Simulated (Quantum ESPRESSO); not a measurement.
# BaF2 (Frankdicksonite): phonons by level of theory, part 2 of 4

How much do the vibrations of BaF2 (Frankdicksonite) move from one level of theory to another?

Quantum ESPRESSO 7.5; DFT LDA, scalar-relativistic, plane waves, PseudoDojo norm-conserving pseudopotentials.

So far. Step 2 (A first look): A gap of 6.5 eV opens on this mesh, so the crystal is taken as an insulator; the start stands at -4.2 GPa. Step 4 (Ground state): The cell stands at -0.008 GPa, close enough for phonons.

### 5. Linear response at Γ

At q = 0 one unit cell holds all displacements; symmetry groups them into irreducible representations that are solved one by one. The response to a field gives ε∞ and the Born charges, which polar modes need.

The input, ph.in:

```
phonons
&INPUTPH
  prefix = 'x'
  outdir = './tmp'
  fildyn = 'g.dyn'
  tr2_ph = 1.0d-18
  epsil  = .true.
/
0.000000000000 0.000000000000 0.000000000000
```

Launch:

```sh
$ OMP_NUM_THREADS=1 mpirun -n 4 ph.x -nk 4 -in ph.in > ph.out
```

The log of the run:

```text
[banners, grids, parts of the stress and lines that vanish by symmetry left out]
[banner, memory and clock lines left out]
Program PHONON v.7.5

     ./tmp/x.save/

     IMPORTANT: XC functional enforced from input :
     Exchange-correlation= PW
                           (   1   4   0   0   0   0   0)
     Any further DFT definition will be discarded
     Please, verify this is what you really want

     G-vector sticks info

     Reading collected, re-writing distributed wavefunctions in ./tmp/

     Number and degeneracy of irreps per q-point
       N         xq(1)         xq(2)         xq(3)   N irreps
       1   0.000000000   0.000000000   0.000000000       3
        3   3   3

     Calculation of q =    0.0000000   0.0000000   0.0000000

     phonons

     bravais-lattice index     =            0
     lattice parameter (alat)  =       8.0975  a.u.
     unit-cell volume          =     375.4402 (a.u.)^3
     number of atoms/cell      =            3
     number of atomic types    =            2
     kinetic-energy cut-off    =      84.0000  Ry
     charge density cut-off    =     336.0000  Ry
     convergence threshold     =      1.0E-18
     beta                      =       0.7000
     number of iterations used =            4
     Exchange-correlation= PW
                           (   1   4   0   0   0   0   0)

     celldm(1)=    8.09752  celldm(2)=    0.00000  celldm(3)=    0.00000
     celldm(4)=    0.00000  celldm(5)=    0.00000  celldm(6)=    0.00000

     crystal axes: (cart. coord. in units of alat)
               a(1) = ( -0.7071  0.0000  0.7071 )
               a(2) = (  0.0000  0.7071  0.7071 )
               a(3) = ( -0.7071  0.7071  0.0000 )

     reciprocal axes: (cart. coord. in units 2 pi/alat)
               b(1) = ( -0.7071 -0.7071  0.7071 )
               b(2) = (  0.7071  0.7071  0.7071 )
               b(3) = ( -0.7071  0.7071 -0.7071 )

     Atoms inside the unit cell:

     Cartesian axes

     site n.  atom      mass           positions (alat units)
        1  Ba    137.3270   tau(    1) = (    0.00000    0.00000    0.00000  )
        2  F      18.9984   tau(    2) = (   -1.06066    1.06066    1.06066  )
        3  F      18.9984   tau(    3) = (   -0.35355    0.35355    0.35355  )

     Computing dynamical matrix for
                    q = (   0.0000000   0.0000000   0.0000000 )

     49 Sym.Ops. (with q -> -q+G )

     G cutoff =  558.0632  (  39189 G-vectors)     FFT grid: ( 48, 48, 48)
     number of k points=    29
                       cart. coord. in units 2pi/alat
        k(    1) = (   0.0000000   0.0000000   0.0000000), wk =   0.0039062
        k(    2) = (  -0.0883883   0.0883883  -0.0883883), wk =   0.0312500
        k(    3) = (  -0.1767767   0.1767767  -0.1767767), wk =   0.0312500
        [... further k-points left out ...]

     PseudoPot. # 1 for Ba read from file:
     ./pseudo/Ba.upf
     Pseudo is Norm-conserving + core correction, Zval = 10.0
     Using radial grid of 1912 points,  6 beta functions with:
                l(1) =   0
                l(2) =   0
                l(3) =   1
                l(4) =   1
                l(5) =   2
                l(6) =   2

     PseudoPot. # 2 for F  read from file:
     ./pseudo/F.upf
     Pseudo is Norm-conserving + core correction, Zval =  7.0
     Using radial grid of  824 points,  5 beta functions with:
                l(1) =   0
                l(2) =   0
                l(3) =   1
                l(4) =   1
                l(5) =   2

     Mode symmetry, O_h (m-3m)  point group:

     Electric field:
     Dielectric constant
     Born effective charges as d Force / d E

     Atomic displacements:
     There are    3 irreducible representations

     Representation     1      3 modes -  To be done

     Representation     2      3 modes -  To be done

     Representation     3      3 modes -  To be done

     Alpha used in Ewald sum =   2.8000

     Electric Fields Calculation

      iter #   1   av.it.:   6.8
      thresh= 1.000E-02 alpha_mix =  0.700 |ddv_scf|^2 =  5.648E-08

      iter #   2   av.it.:  13.0
      thresh= 2.376E-05 alpha_mix =  0.700 |ddv_scf|^2 =  5.433E-09

      iter #   3   av.it.:  12.7
      thresh= 7.371E-06 alpha_mix =  0.700 |ddv_scf|^2 =  2.756E-11

      iter #   4   av.it.:  13.1
      thresh= 5.250E-07 alpha_mix =  0.700 |ddv_scf|^2 =  8.683E-13

      iter #   5   av.it.:  12.5
      thresh= 9.318E-08 alpha_mix =  0.700 |ddv_scf|^2 =  1.586E-14

      iter #   6   av.it.:  13.1
      thresh= 1.259E-08 alpha_mix =  0.700 |ddv_scf|^2 =  3.977E-17

      iter #   7   av.it.:  13.2
      thresh= 6.307E-10 alpha_mix =  0.700 |ddv_scf|^2 =  1.913E-18

      iter #   8   av.it.:  13.3
      thresh= 1.383E-10 alpha_mix =  0.700 |ddv_scf|^2 =  8.135E-21

     End of electric fields calculation

          Dielectric constant in cartesian axis

          (       2.449217195       0.000000000      -0.000000000 )
          (       0.000000000       2.449217195      -0.000000000 )
          (      -0.000000000      -0.000000000       2.449217195 )

          Effective charges (d Force / dE) in cartesian axis without acoustic sum rule applied (asr)

           atom    1  Ba    Mean Z*:        2.61733
      Ex  (        2.61733       -0.00000       -0.00000 )
      Ey  (        0.00000        2.61733        0.00000 )
      Ez  (       -0.00000        0.00000        2.61733 )
           atom    2  F     Mean Z*:       -1.30871
      Ex  (       -1.30871        0.00000        0.00000 )
      Ey  (        0.00000       -1.30871        0.00000 )
      Ez  (        0.00000        0.00000       -1.30871 )
           atom    3  F     Mean Z*:       -1.30871
      Ex  (       -1.30871       -0.00000       -0.00000 )
      Ey  (       -0.00000       -1.30871       -0.00000 )
      Ez  (       -0.00000       -0.00000       -1.30871 )

          Effective charges Sum: Mean:       -0.00010
             -0.00010        0.00000        0.00000
              0.00000       -0.00010       -0.00000
              0.00000        0.00000       -0.00010

          Effective charges (d Force / dE) in cartesian axis with asr applied:
           atom    1  Ba    Mean Z*:        2.61736
      E*x (        2.61736       -0.00000       -0.00000 )
      E*y (       -0.00000        2.61736        0.00000 )
      E*z (       -0.00000        0.00000        2.61736 )
           atom    2  F     Mean Z*:       -1.30868
      E*x (       -1.30868        0.00000        0.00000 )
      E*y (        0.00000       -1.30868        0.00000 )
      E*z (        0.00000        0.00000       -1.30868 )
           atom    3  F     Mean Z*:       -1.30868
      E*x (       -1.30868       -0.00000       -0.00000 )
      E*y (       -0.00000       -1.30868       -0.00000 )
      E*z (       -0.00000       -0.00000       -1.30868 )

     Representation #   1 modes #   1   2   3

     Self-consistent Calculation

      iter #   1   av.it.:   7.6
      thresh= 1.000E-02 alpha_mix =  0.700 |ddv_scf|^2 =  5.938E-07

      iter #   2   av.it.:  13.3
      thresh= 7.706E-05 alpha_mix =  0.700 |ddv_scf|^2 =  8.284E-09

      iter #   3   av.it.:  13.2
      thresh= 9.101E-06 alpha_mix =  0.700 |ddv_scf|^2 =  2.193E-11

      iter #   4   av.it.:  13.2
      thresh= 4.683E-07 alpha_mix =  0.700 |ddv_scf|^2 =  4.830E-13

      iter #   5   av.it.:  13.3
      thresh= 6.950E-08 alpha_mix =  0.700 |ddv_scf|^2 =  4.137E-15

      iter #   6   av.it.:  13.5
      thresh= 6.432E-09 alpha_mix =  0.700 |ddv_scf|^2 =  1.124E-17

[...]
End of self-consistent calculation

     Convergence has been achieved

     Representation #   2 modes #   4   5   6

     Self-consistent Calculation

[...]
End of self-consistent calculation

     Convergence has been achieved

     Representation #   3 modes #   7   8   9

     Self-consistent Calculation

      iter #   1   av.it.:   6.7
      thresh= 1.000E-02 alpha_mix =  0.700 |ddv_scf|^2 =  1.495E-07

      iter #   2   av.it.:  13.1
      thresh= 3.866E-05 alpha_mix =  0.700 |ddv_scf|^2 =  1.261E-08

      iter #   3   av.it.:  12.9
      thresh= 1.123E-05 alpha_mix =  0.700 |ddv_scf|^2 =  1.297E-10

      iter #   4   av.it.:  12.9
      thresh= 1.139E-06 alpha_mix =  0.700 |ddv_scf|^2 =  2.173E-13

      iter #   5   av.it.:  13.1
      thresh= 4.662E-08 alpha_mix =  0.700 |ddv_scf|^2 =  7.701E-16

      iter #   6   av.it.:  13.4
      thresh= 2.775E-09 alpha_mix =  0.700 |ddv_scf|^2 =  1.080E-17

      iter #   7   av.it.:  13.7
      thresh= 3.286E-10 alpha_mix =  0.700 |ddv_scf|^2 =  2.769E-19

     End of self-consistent calculation

     Convergence has been achieved

     Number of q in the star =    1
     List of q in the star:
          1   0.000000000   0.000000000   0.000000000

          Dielectric constant in cartesian axis

          (       2.449217195       0.000000000      -0.000000000 )
          (       0.000000000       2.449217195      -0.000000000 )
          (      -0.000000000      -0.000000000       2.449217195 )

          Effective charges (d Force / dE) in cartesian axis without acoustic sum rule applied (asr)

           atom    1  Ba    Mean Z*:        2.61733
      Ex  (        2.61733       -0.00000       -0.00000 )
      Ey  (        0.00000        2.61733        0.00000 )
      Ez  (       -0.00000        0.00000        2.61733 )
           atom    2  F     Mean Z*:       -1.30871
      Ex  (       -1.30871        0.00000        0.00000 )
      Ey  (        0.00000       -1.30871        0.00000 )
      Ez  (        0.00000        0.00000       -1.30871 )
           atom    3  F     Mean Z*:       -1.30871
      Ex  (       -1.30871       -0.00000       -0.00000 )
      Ey  (       -0.00000       -1.30871       -0.00000 )
      Ez  (       -0.00000       -0.00000       -1.30871 )

          Effective charges Sum: Mean:       -0.00010
             -0.00010        0.00000        0.00000
              0.00000       -0.00010       -0.00000
              0.00000        0.00000       -0.00010

          Effective charges (d Force / dE) in cartesian axis with asr applied:
           atom    1  Ba    Mean Z*:        2.61736
      E*x (        2.61736       -0.00000       -0.00000 )
      E*y (       -0.00000        2.61736        0.00000 )
      E*z (       -0.00000        0.00000        2.61736 )
           atom    2  F     Mean Z*:       -1.30868
      E*x (       -1.30868        0.00000        0.00000 )
      E*y (        0.00000       -1.30868        0.00000 )
      E*z (        0.00000        0.00000       -1.30868 )
           atom    3  F     Mean Z*:       -1.30868
      E*x (       -1.30868       -0.00000       -0.00000 )
      E*y (       -0.00000       -1.30868       -0.00000 )
      E*z (       -0.00000       -0.00000       -1.30868 )

     Diagonalizing the dynamical matrix

     q = (    0.000000000   0.000000000   0.000000000 )

 **************************************************************************
     freq (    1) =      -0.031296 [THz] =      -1.043924 [cm-1]
     freq (    2) =      -0.031296 [THz] =      -1.043924 [cm-1]
     freq (    3) =      -0.031296 [THz] =      -1.043924 [cm-1]
     freq (    4) =       6.061241 [THz] =     202.181253 [cm-1]
     freq (    5) =       6.061241 [THz] =     202.181253 [cm-1]
     freq (    6) =       6.061241 [THz] =     202.181253 [cm-1]
     freq (    7) =       7.756656 [THz] =     258.734197 [cm-1]
     freq (    8) =       7.756656 [THz] =     258.734197 [cm-1]
     freq (    9) =       7.756656 [THz] =     258.734197 [cm-1]
 **************************************************************************

     Mode symmetry, O_h (m-3m)  point group:

     freq (   1-   3) =         -1.0  [cm-1]   --> T_1u G_15  G_4- I
     freq (   4-   6) =        202.2  [cm-1]   --> T_1u G_15  G_4- I
     freq (   7-   9) =        258.7  [cm-1]   --> T_2g G_25' G_5+ R
```

Wall time 3.5 min (4 MPI ranks of Intel Xeon Platinum 8375C at 2.90GHz (Ice Lake), shared host); 14 min of CPU time.

This step gave:

```yaml
miss_of_the_charge_sum_rule: 9.00e-5 e
largest_acoustic_frequency_at_the_zone_centre_before_the_sum_rule: -1.04 cm⁻¹
highest_optical_zone_centre_mode_no_lo_to_term: 258.7 cm⁻¹
lowest_optical_zone_centre_mode: 202.2 cm⁻¹
mean_high_frequency_dielectric_constant: 2.449
largest_born_charge_in_size_third_of_the_trace: 2.617 e
```

Born charge (rows field, columns displacement), before the sum rule (e), principal values of the symmetric part by kind of site:

```tsv
atom	atoms with these values	low	middle	high	mean
Ba1	1	2.62	2.62	2.62	2.62
F2	2	-1.31	-1.31	-1.31	-1.31
```

In full for Ba1:

```
2.62 0.00 0.00
0.00 2.62 0.00
0.00 0.00 2.62
```

High-frequency dielectric tensor:

```
2.45 0.00 0.00
0.00 2.45 0.00
0.00 0.00 2.45
```

The acoustic modes at Γ come out as far as 1.0 cm⁻¹ from zero, where they should vanish, a small numerical error; the Born charges miss their sum rule by 9.0e-5 e, which is good.

### 6. Modes with the sum rule

A rigid shift of the crystal must cost nothing, but grids and finite bases break this; the acoustic sum rule is imposed before the matrix is diagonalised again. With Born charges the intensities follow, and the static dielectric tensor.

The input, dynmat.in:

```
&INPUT
  fildyn = 'g.dyn'
  asr    = 'simple'
  fileig = 'dynmat.eig'
  lperm  = .true.
/
```

Launch:

```sh
$ dynmat.x -in dynmat.in > dynmat.out
```

The log of the run:

```text
[banner, memory and clock lines left out]
Program DYNMAT v.7.5

     Reading Dynamical Matrix from file g.dyn
     ...Force constants read
     ...epsilon and Z* read
     A direction for q was not specified:TO-LO splitting will be absent

     Polarizability (A^3 units)
     multiply by 0.674276 for Clausius-Mossotti correction
         6.416050    0.000000   -0.000000
         0.000000    6.416050   -0.000000
        -0.000000   -0.000000    6.416050

     IR activities are in (D/A)^2/amu units

# mode   [cm-1]    [THz]      IR
    1     -0.00   -0.0000    0.0000
    2     -0.00   -0.0000    0.0000
    3      0.00    0.0000    0.0000
    4    202.19    6.0616    5.3105
    5    202.19    6.0616    5.3105
    6    202.19    6.0616    5.3105
    7    258.75    7.7570    0.0000
    8    258.75    7.7570    0.0000
    9    258.75    7.7570    0.0000

Electronic dielectric permittivity tensor (relative, adimensional)
         2.449217    0.000000   -0.000000
         0.000000    2.449217   -0.000000
        -0.000000   -0.000000    2.449217

 ... with zone-center polar mode contributions
         7.429047   -0.000000    0.000000
        -0.000000    7.429047    0.000000
         0.000000   -0.000000    7.429047

[end of the log left out, with the tail of the file of modes that dynmat.x writes under the same name]
```

Run time: 0.58 s. Hardware: 1 thread.

This step gave:

```
highest optical zone-centre mode (no LO-TO term) : 258.8 cm⁻¹
mean static dielectric constant                  : 7.429
```

Unit eigenvectors of the mass-weighted matrix after the sum rule; no LO-TO term. Modes at Γ, with each element's share of the kinetic energy:

```tsv
mode	frequency (cm⁻¹)	symmetry	Ba %	F %
1	0.0	acoustic	78	22
2	0.0	acoustic	78	22
3	0.0	acoustic	78	22
4	202.2	T1u	22	78
5	202.2	T1u	22	78
6	202.2	T1u	22	78
7	258.8	T2g	0	100
8	258.8	T2g	0	100
9	258.8	T2g	0	100
```

Displacements in mode 4 (202.2 cm⁻¹), the largest set to 1:
```
Ba1  0.01 -0.04 -0.28
F2  -0.02  0.16  1.00
F3  -0.02  0.16  1.00
```

Displacements in mode 8 (258.8 cm⁻¹), the largest set to 1:
```
Ba1  0.00  0.00  0.00
F2   0.46  1.00  0.00
F3  -0.46 -1.00  0.00
```

Degenerate modes summed, no LO-TO term. Lines of the infrared spectrum (strongest = 100):

```tsv
position (cm⁻¹)	lines merged	label	IR intensity, relative
202	3	T1u	100
259	3	T2g	0.0
```

Static dielectric tensor (ions relaxed, fixed cell):

```
7.43 0.00 0.00
0.00 7.43 0.00
0.00 0.00 7.43
```

The rule moves no optical mode by more than 0.1 cm⁻¹.

### 7. Modes along a direction of q (1 0 0)

A longitudinal polar mode sets up a macroscopic field that stiffens it; the term hangs on the direction from which q goes to zero.

The input, dynmat.in:

```
&INPUT
  fildyn = 'g.dyn'
  asr    = 'simple'
  fileig = 'dynmat.eig'
  q(1)   = 1.0
  q(2)   = 0.0
  q(3)   = 0.0
/
```

Launch:

```sh
$ dynmat.x -in dynmat.in > dynmat.out
```

The log of the run:

```text
[banner, memory and clock lines left out]
Program DYNMAT v.7.5

     Reading Dynamical Matrix from file g.dyn
     ...Force constants read
     ...epsilon and Z* read

     Polarizability (A^3 units)
     multiply by 0.674276 for Clausius-Mossotti correction
         6.416050    0.000000   -0.000000
         0.000000    6.416050   -0.000000
        -0.000000   -0.000000    6.416050

     IR activities are in (D/A)^2/amu units

# mode   [cm-1]    [THz]      IR
    1     -0.00   -0.0000    0.0000
    2      0.00    0.0000    0.0000
    3      0.00    0.0000    0.0000
    4    202.19    6.0616    5.3105
    5    202.19    6.0616    5.3105
    6    258.75    7.7570    0.0000
    7    258.75    7.7570    0.0000
    8    258.75    7.7570    0.0000
    9    352.14   10.5569    5.3105

[end of the log left out, with the tail of the file of modes that dynmat.x writes under the same name]
```

Elapsed: 0.58 s, on 1 thread.

This step gave:

```
highest mode moved by the LO-TO term : 352.1 cm⁻¹
```

Zone-centre frequencies as printed; negative means imaginary. Modes:

```tsv
mode	frequency (cm⁻¹)
1	0
2	0
3	0
4	202.2
5	202.2
6	258.8
7	258.8
8	258.8
9	352.1
```

The field moves one mode, from 202 to 352 cm⁻¹; the others stay.

### 8. Relaxing the cell and atoms, PBE, PseudoDojo NC

Each level has its own equilibrium cell, and frequencies belong to that cell.

The potential files change with the level, under the same file names as before.

This step: DFT PBE, scalar-relativistic, plane waves, PseudoDojo norm-conserving pseudopotentials (Quantum ESPRESSO 7.5).

The input, relax.in:

```
&CONTROL
  calculation   = 'vc-relax'
  prefix        = 'x'
  outdir        = './tmp'
  pseudo_dir    = './pseudo'
  tprnfor       = .true.
  tstress       = .true.
  forc_conv_thr = 2.0d-05
  etot_conv_thr = 1.0d-07
  nstep         = 40
/
&SYSTEM
  ibrav       = 0
  nat         = 3
  ntyp        = 2
  ecutwfc     = 101
  occupations = 'fixed'
  nbnd        = 14
/
&ELECTRONS
  conv_thr         = 1.0d-11
  mixing_beta      = 0.7
  electron_maxstep = 100
/
&IONS
/
&CELL
  press_conv_thr = 0.2
/
ATOMIC_SPECIES
 Ba    137.3270  Ba.upf
 F      18.9984  F.upf
CELL_PARAMETERS angstrom
    -3.029968066    0.000000000    3.029968066
     0.000000000    3.029968066    3.029968066
    -3.029968066    3.029968066    0.000000000
ATOMIC_POSITIONS crystal
 Ba     0.000000000   0.000000000   0.000000000
 F      0.750000000   0.750000000   0.750000000
 F      0.250000000   0.250000000   0.250000000
K_POINTS automatic
 6 6 6 0 0 0
```

Launch:

```sh
$ OMP_NUM_THREADS=1 mpirun -n 4 pw.x -nk 4 -in relax.in > relax.out
```

The log of the run:

```text
[banners, grids, parts of the stress and lines that vanish by symmetry left out]
[banner, memory and clock lines left out]
Program PWSCF v.7.5

[...]
kinetic-energy cutoff     =     101.0000  Ry
     charge density cutoff     =     404.0000  Ry
     scf convergence threshold =      1.0E-11
[...]
energy convergence thresh.=      1.0E-07
     force convergence thresh. =      2.0E-05
     press convergence thresh. =      2.0E-01
     Exchange-correlation= PBE
                           (   1   4   3   4   0   0   0)
[...]
48 Sym. Ops., with inversion, found
[...]
number of k points=    16
[...]
End of self-consistent calculation
[...]
highest occupied, lowest unoccupied level (ev):     3.8553   11.0024
!    total energy              =    -155.30772350 Ry
[...]
convergence has been achieved in  13 iterations
[...]
charge density cutoff     =     404.0000  Ry
     scf convergence threshold =      1.0E-13
[...]
press convergence thresh. =      2.0E-01
     Exchange-correlation= PBE
                           (   1   4   3   4   0   0   0)
[...]
48 Sym. Ops., with inversion, found
[...]
number of k points=    16
[...]
End of self-consistent calculation
[...]
highest occupied, lowest unoccupied level (ev):     2.9363    9.6321
!    total energy              =    -155.31559677 Ry
[...]
convergence has been achieved in  16 iterations
[...]
atom    1 type  1   force =     0.00000000    0.00000000   -0.00000000
     atom    2 type  2   force =    -0.00000000   -0.00000000    0.00000000
     atom    3 type  2   force =     0.00000000    0.00000000    0.00000000
     Total force =     0.000000     Total SCF correction =     0.000000
[...]
total   stress  (Ry/bohr**3)                   (kbar)     P=        0.02
[...]
XML data file, charge density, pseudopotentials, collected wavefunctions
```

Wall time 41 s (4 MPI ranks).

The steps of the relaxation:

```tsv
step	energy less that of the first step (eV)	largest force (eV/Å)	pressure (GPa)	volume (Å³)
1	0.0000	0.0000	6.60	55.63
2	-0.0622	0.0000	4.00	57.53
3	-0.0988	0.0000	1.58	59.66
4	-0.1067	0.0000	0.17	61.14
5	-0.1068	0.0000	0.01	61.32
6	-0.1068	0.0000	0.00	61.33
7	-0.1071	0.0000	0.00	61.33
```

```tsv
conventional cell, symmetrised	before	after	change
a (Å)	6.060	6.260	+3.3 %
b (Å)	6.060	6.260	+3.3 %
c (Å)	6.060	6.260	+3.3 %
volume (Å³/atom)	18.54	20.44	+10.2 %
```

Final coordinates:

```xyz
3
Lattice="-3.1300 0.0000 3.1300 0.0000 3.1300 3.1300 -3.1300 3.1300 0.0000" Properties=species:S:1:pos:R:3 pbc="T T T"
Ba    0.0000    0.0000    0.0000
F    -4.6950    4.6950    4.6950
F    -1.5650    1.5650    1.5650
```

Numbers from this step:

```
volume per atom   : 20.44 Å³
pressure          : 0.002 GPa
gap on the k-mesh : 6.696 eV
```

The volume changes by +10.2 % from the cell with which this run began.

(Continued in part 3 of 4.)

[Host names and launcher messages were left out of these logs when they were recorded.]

[Logs are printed without paths, hosts, clocks, repeated set-up lines and the standing remarks that a program may print on its own settings, such as how far it seeks lower states.]

[Hosts, paths, dates, database ids (printed as entryN), source tags and the programs' standing remarks are cut or masked in the printed files.]
